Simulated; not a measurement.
# H_i (+1) in TiAl₂O₅ (Cmcm): what the highest mode of the displaced atoms depends on

How far must the settings be pushed before the highest mode of the displaced atoms of H_i (+1) in TiAl₂O₅ (Cmcm) settles, and what does each step cost?

Plane-wave PAW DFT at the zone centre of each supercell. After a relaxation a few atoms at the defect (those nearest to its light atom or its centre) are displaced, the others held, and the harmonic modes are solved. Times come from shared hosts of several kinds and count the displaced-atom runs alone. These are calculated values, not measurements.

Starting site of the defect: bond centre, by O. In the base set-up the atom that carries the highest mode (H) ends with O at 1.01, O at 1.97, O at 1.97, Al at 2.12 and Al at 2.12 Å as nearest neighbours. The structures are local minima reached from one kind of start; other sites or distortions can lie lower, and none is compared here.

### 1. Size of the cell

Images of the defect overlap, and the zone centre samples the host's bands coarsely; both fade as cells grow, though unevenly, since the sampling depends on the cell's shape. All at LDA, 420 eV.

| host atoms (repeat) | highest modes (cm⁻¹) | highest lies on | atoms displaced | wall time × threads | note |
| --- | --- | --- | --- | --- | --- |
| 64 (7.1 Å) | 3154, 1002, 791 | H65, share 0.94 | 6 | 72 s × 4 |  |
| 96 (9.5 Å) | 3329, 950, 780 | H97, share 0.95 | 6 | 2.3 min × 4 |  |
| 128 (9.5 Å) | 3318, 949, 779 | H129, share 0.95 | 6 | 6.1 min × 4 |  |

Over cells of 64 to 128 atoms the highest mode of the displaced atoms lies between 3154 and 3329 cm⁻¹, ends at 3318 and is still moving by 10 cm⁻¹ between the last two steps. It doesn't move in one direction.

### 2. Plane-wave cutoff

The host’s cell is kept, and all else is run anew at each cutoff; differences of energies settle sooner than total energies. 64 host atoms, LDA.

| cutoff (eV) | highest modes (cm⁻¹) | highest lies on | atoms displaced | wall time × threads | note |
| --- | --- | --- | --- | --- | --- |
| 420 | 3154, 1002, 791 | H65, share 0.94 | 6 | 72 s × 4 |  |
| 520 | 3161, 1004, 789 | H65, share 0.94 | 6 | 98 s × 4 |  |
| 700 | 3159, 1004, 790 | H65, share 0.94 | 6 | 75 s × 4 |  |

Against the cutoff it is within about 10 cm⁻¹ of the last value from 420 eV on. The lowest cutoff compared, 420 eV, is off by 4 cm⁻¹.

### 3. Functional

Each functional has its own host cell and relaxed structures. 64 host atoms.

| functional | highest modes (cm⁻¹) | highest lies on | atoms displaced | wall time × threads | note |
| --- | --- | --- | --- | --- | --- |
| LDA | 3154, 1002, 791 | H65, share 0.94 | 6 | 72 s × 4 |  |
| PBEsol | 3218, 1006, 769 | H65, share 0.94 | 6 | 89 s × 4 |  |

The functionals span 63 cm⁻¹, from LDA (3154) to PBEsol (3218).

### 4. Number of displaced atoms

A local mode needs only the atoms that take part in it. 64 host atoms, LDA.

| asked for | highest modes (cm⁻¹) | highest lies on | atoms displaced | wall time × threads | note |
| --- | --- | --- | --- | --- | --- |
| 1 | 3068, 958, 723 | H65, share 1.00 | 1 | 12 s × 4 |  |
| 2 | 3154, 964, 748 | H65, share 0.95 | 2 | 21 s × 4 |  |
| 4 | 3154, 980, 781 | H65, share 0.95 | 4 | 40 s × 4 |  |
| 6 | 3154, 1002, 791 | H65, share 0.94 | 6 | 72 s × 4 |  |
| 8 | 3154, 1003, 798 | H65, share 0.94 | 8 | 74 s × 4 |  |
| 14 | 3155, 1010, 847 | H65, share 0.94 | 14 | 2.1 min × 4 |  |

Against the number of displaced atoms the highest mode is within about 10 cm⁻¹ of the last value from 2 atoms on. The lower modes can settle later.

### 5. Summary of results

```
highest mode of the displaced atoms, largest cell compared (128 atoms, LDA) : 3318 cm⁻¹
spread over the cutoffs                                                     : 6 cm⁻¹
spread over these functionals                                               : 63 cm⁻¹
```

What this shows: Among the rows shown, the highest mode of the displaced atoms spans, largest first: the cell (size and shape) (174 cm⁻¹), the number of displaced atoms (87 cm⁻¹), the local or semilocal functional (63 cm⁻¹) and the cutoff (6 cm⁻¹). Each range rests on a few rows, one of which can set it, so near ranges are not ranked by this. Harmonic modes with the far atoms held. The modes aren't set against the host's spectrum here; a mode inside it is discrete only because the far atoms are held. 2 more set-ups of this series ran and are not shown (cutoff 280, cutoff 340): failed, did not pass the tests of state used here, repeated a row, stood alone in its kind, or finished and is held back. With them the ranges can be wider and the order can change.

Measured cost of this study's runs, whether or not they are used above, on shared hosts:

| run | level | formula | atoms | charge | k-mesh | cutoff | hardware | runs | wall time |
| --- | --- | --- | --- | --- | --- | --- | --- | --- | --- |
| relaxation of atoms | PBEsol | Ti8Al16HO40; TiAl2O5 | 32 to 65 | 0 to +1 | 1×1×1 to 2×1×1 | 420 eV | 4 threads of Intel Xeon 6975P-C (Granite Rapids) | 2 | 8.8 to 34 s each |
| write-host-input (post-processing) | PBEsol | TiAl2O5 | 16 | 0 | – | – | 4 threads of Intel Xeon 6975P-C (Granite Rapids) | 2 | 0.35 to 0.37 s each |
| SCF, from a saved state | PBEsol | Ti8Al16HO40 | 65 | +1 | 1×1×1 | 420 eV | 4 threads of Intel Xeon 6975P-C (Granite Rapids) | 1 | 2.3 s |
| SCF, from a saved state | PBEsol, spin-polarised | Ti8Al16HO40 | 65 | 0 | 1×1×1 | 420 eV | 4 threads of Intel Xeon 6975P-C (Granite Rapids) | 1 | 9.5 s |
| SCF | PBEsol | TiAl2O5 | 32 | 0 | 2×1×1 | 420 eV | 4 threads of Intel Xeon 6975P-C (Granite Rapids) | 1 | 1.9 s |
| SCF and bands | PBEsol | TiAl2O5 | 16 | 0 | 8×8×3 | 420 eV | 4 threads of Intel Xeon 6975P-C (Granite Rapids) | 1 | 13 s |
| place-levels (post-processing) | PBEsol | Ti8Al16HO40 | 65 | 0 | – | – | 4 threads of Intel Xeon 6975P-C (Granite Rapids) | 1 | 0.12 s |
| DFPT phonons | PBEsol | TiAl2O5 | 16 | 0 | 7×7×3 | 420 eV | 4 threads of Intel Xeon 6975P-C (Granite Rapids) | 2 | 4.7 to 5.4 min each |
| phonons of some atoms, from a saved state | PBEsol | Ti8Al16HO40 | 65 | +1 | 1×1×1 | 420 eV | 4 threads of Intel Xeon 6975P-C (Granite Rapids) | 1 | 89 s |
| cell relaxation | PBEsol | TiAl2O5 | 16 | 0 | 8×8×3 | 420 eV | 4 threads of Intel Xeon 6975P-C (Granite Rapids) | 1 | 25 s |
| SCF | PBEsol | TiAl2O5 | 16 to 64 | 0 | 1×1×1 to 8×8×3 | 420 eV | 4 threads of AMD EPYC 9R45 (Zen 5) | 2 | 1.1 to 1.6 s each |
| relaxation of atoms | PBEsol | TiAl2O5 | 64 | 0 | 1×1×1 | 420 eV | 4 threads of AMD EPYC 9R45 (Zen 5) | 1 | 6 s |
| relaxation of atoms | LDA | Ti8Al16HO40; TiAl2O5; Ti12Al24HO60 | 16 to 97 | 0 to +1 | 1×1×1 to 3×2×1 | 420 eV | 4 threads of Intel Xeon 6975P-C (Granite Rapids) | 6 | 1.4 to 70 s each |
| write-host-input (post-processing) | LDA | TiAl2O5 | 16 | 0 | – | – | 4 threads of Intel Xeon 6975P-C (Granite Rapids) | 4 | 0.29 to 0.34 s each |
| SCF | LDA | Ti8Al16HO40; TiAl2O5; Ti12Al24HO60 | 16 to 97 | 0 to +1 | 1×1×1 to 8×8×3 | 420 eV | 4 threads of Intel Xeon 6975P-C (Granite Rapids) | 5 | 1.3 to 8 s each |
| SCF | LDA, spin-polarised | Ti8Al16HO40; Ti12Al24HO60 | 65 to 97 | 0 | 1×1×1 | 420 eV | 4 threads of Intel Xeon 6975P-C (Granite Rapids) | 2 | 9.1 to 21 s each |
| SCF and bands | LDA | TiAl2O5 | 16 | 0 | 3×2×1 to 8×8×3 | 420 eV | 4 threads of Intel Xeon 6975P-C (Granite Rapids) | 2 | 10 to 11 s each |
| place-levels (post-processing) | LDA | Ti8Al16HO40; Ti12Al24HO60 | 65 to 97 | 0 | – | – | 4 threads of Intel Xeon 6975P-C (Granite Rapids) | 2 | 0.11 s each |
| phonons of some atoms, from a saved state | LDA | Ti8Al16HO40; Ti12Al24HO60 | 65 to 97 | +1 | 1×1×1 | 420 eV | 4 threads of Intel Xeon 6975P-C (Granite Rapids) | 6 | 12 s to 2.3 min each |
| cell relaxation | LDA | TiAl2O5 | 16 | 0 | 8×8×3 | 420 eV | 4 threads of Intel Xeon Platinum 8488C (Sapphire Rapids) | 1 | 30 s |
| SCF | LDA | TiAl2O5; Ti8Al16HO40; Ti16Al32HO80 | 16 to 129 | 0 to +1 | 1×1×1 to 8×8×3 | 420 eV to 520 eV | 4 threads of Intel Xeon Platinum 8488C (Sapphire Rapids) | 11 | 1.7 to 19 s each |
| relaxation of atoms | LDA | TiAl2O5; Ti8Al16HO40; Ti16Al32HO80 | 16 to 129 | 0 to +1 | 1×1×1 to 4×2×1 | 420 eV to 520 eV | 4 threads of Intel Xeon Platinum 8488C (Sapphire Rapids) | 11 | 2.4 s to 2.6 min each |
| SCF | LDA, spin-polarised | Ti8Al16HO40; Ti16Al32HO80 | 65 to 129 | 0 | 1×1×1 | 420 eV to 520 eV | 4 threads of Intel Xeon Platinum 8488C (Sapphire Rapids) | 3 | 12 to 46 s each |
| SCF and bands | LDA | TiAl2O5 | 16 | 0 | 4×2×1 to 8×8×3 | 420 eV to 520 eV | 4 threads of Intel Xeon Platinum 8488C (Sapphire Rapids) | 3 | 14 to 20 s each |
| place-levels (post-processing) | LDA | Ti8Al16HO40; Ti16Al32HO80 | 65 to 129 | 0 | – | – | 4 threads of Intel Xeon Platinum 8488C (Sapphire Rapids) | 3 | 0.14 to 0.16 s each |
| phonons of some atoms, from a saved state | LDA | Ti8Al16HO40; Ti16Al32HO80 | 65 to 129 | +1 | 1×1×1 | 420 eV to 520 eV | 4 threads of Intel Xeon Platinum 8488C (Sapphire Rapids) | 3 | 72 s to 6.1 min each |
| write-host-input (post-processing) | LDA | TiAl2O5 | 16 | 0 | – | – | 4 threads of Intel Xeon Platinum 8488C (Sapphire Rapids) | 4 | 0.38 to 0.45 s each |
| SCF | LDA | TiAl2O5; Ti8Al16HO40 | 16 to 65 | 0 to +1 | 1×1×1 to 8×8×3 | 700 eV | 4 threads of AMD EPYC 9R45 (Zen 5) | 4 | 1.8 to 8.5 s each |
| relaxation of atoms | LDA | TiAl2O5; Ti8Al16HO40 | 32 to 65 | 0 to +1 | 1×1×1 to 2×1×1 | 700 eV | 4 threads of AMD EPYC 9R45 (Zen 5) | 4 | 7.2 to 34 s each |
| write-host-input (post-processing) | LDA | TiAl2O5 | 16 | 0 | – | – | 4 threads of AMD EPYC 9R45 (Zen 5) | 2 | 0.23 to 0.27 s each |
| SCF | LDA, spin-polarised | Ti8Al16HO40 | 65 | 0 | 1×1×1 | 700 eV | 4 threads of AMD EPYC 9R45 (Zen 5) | 1 | 11 s |
| SCF and bands | LDA | TiAl2O5 | 16 | 0 | 8×8×3 | 700 eV | 4 threads of AMD EPYC 9R45 (Zen 5) | 1 | 13 s |
| place-levels (post-processing) | LDA | Ti8Al16HO40 | 65 | 0 | – | – | 4 threads of AMD EPYC 9R45 (Zen 5) | 1 | 0.09 s |
| phonons of some atoms, from a saved state | LDA | Ti8Al16HO40 | 65 | +1 | 1×1×1 | 700 eV | 4 threads of AMD EPYC 9R45 (Zen 5) | 1 | 75 s |
| DFPT phonons | LDA | TiAl2O5 | 16 | 0 | 7×7×3 | 420 eV | 4 threads of Intel Xeon Platinum 8488C (Sapphire Rapids) | 1 | 6.2 min |

Each time is that of one step. Some steps read the files of earlier runs, which need not all be listed here.

[Logs are printed without paths, hosts, clocks, repeated set-up lines and the standing remarks that a program may print on its own settings, such as how far it seeks lower states.]

[Hosts, paths, dates, database ids (printed as entryN), source tags and the programs' standing remarks are cut or masked in the printed files.]
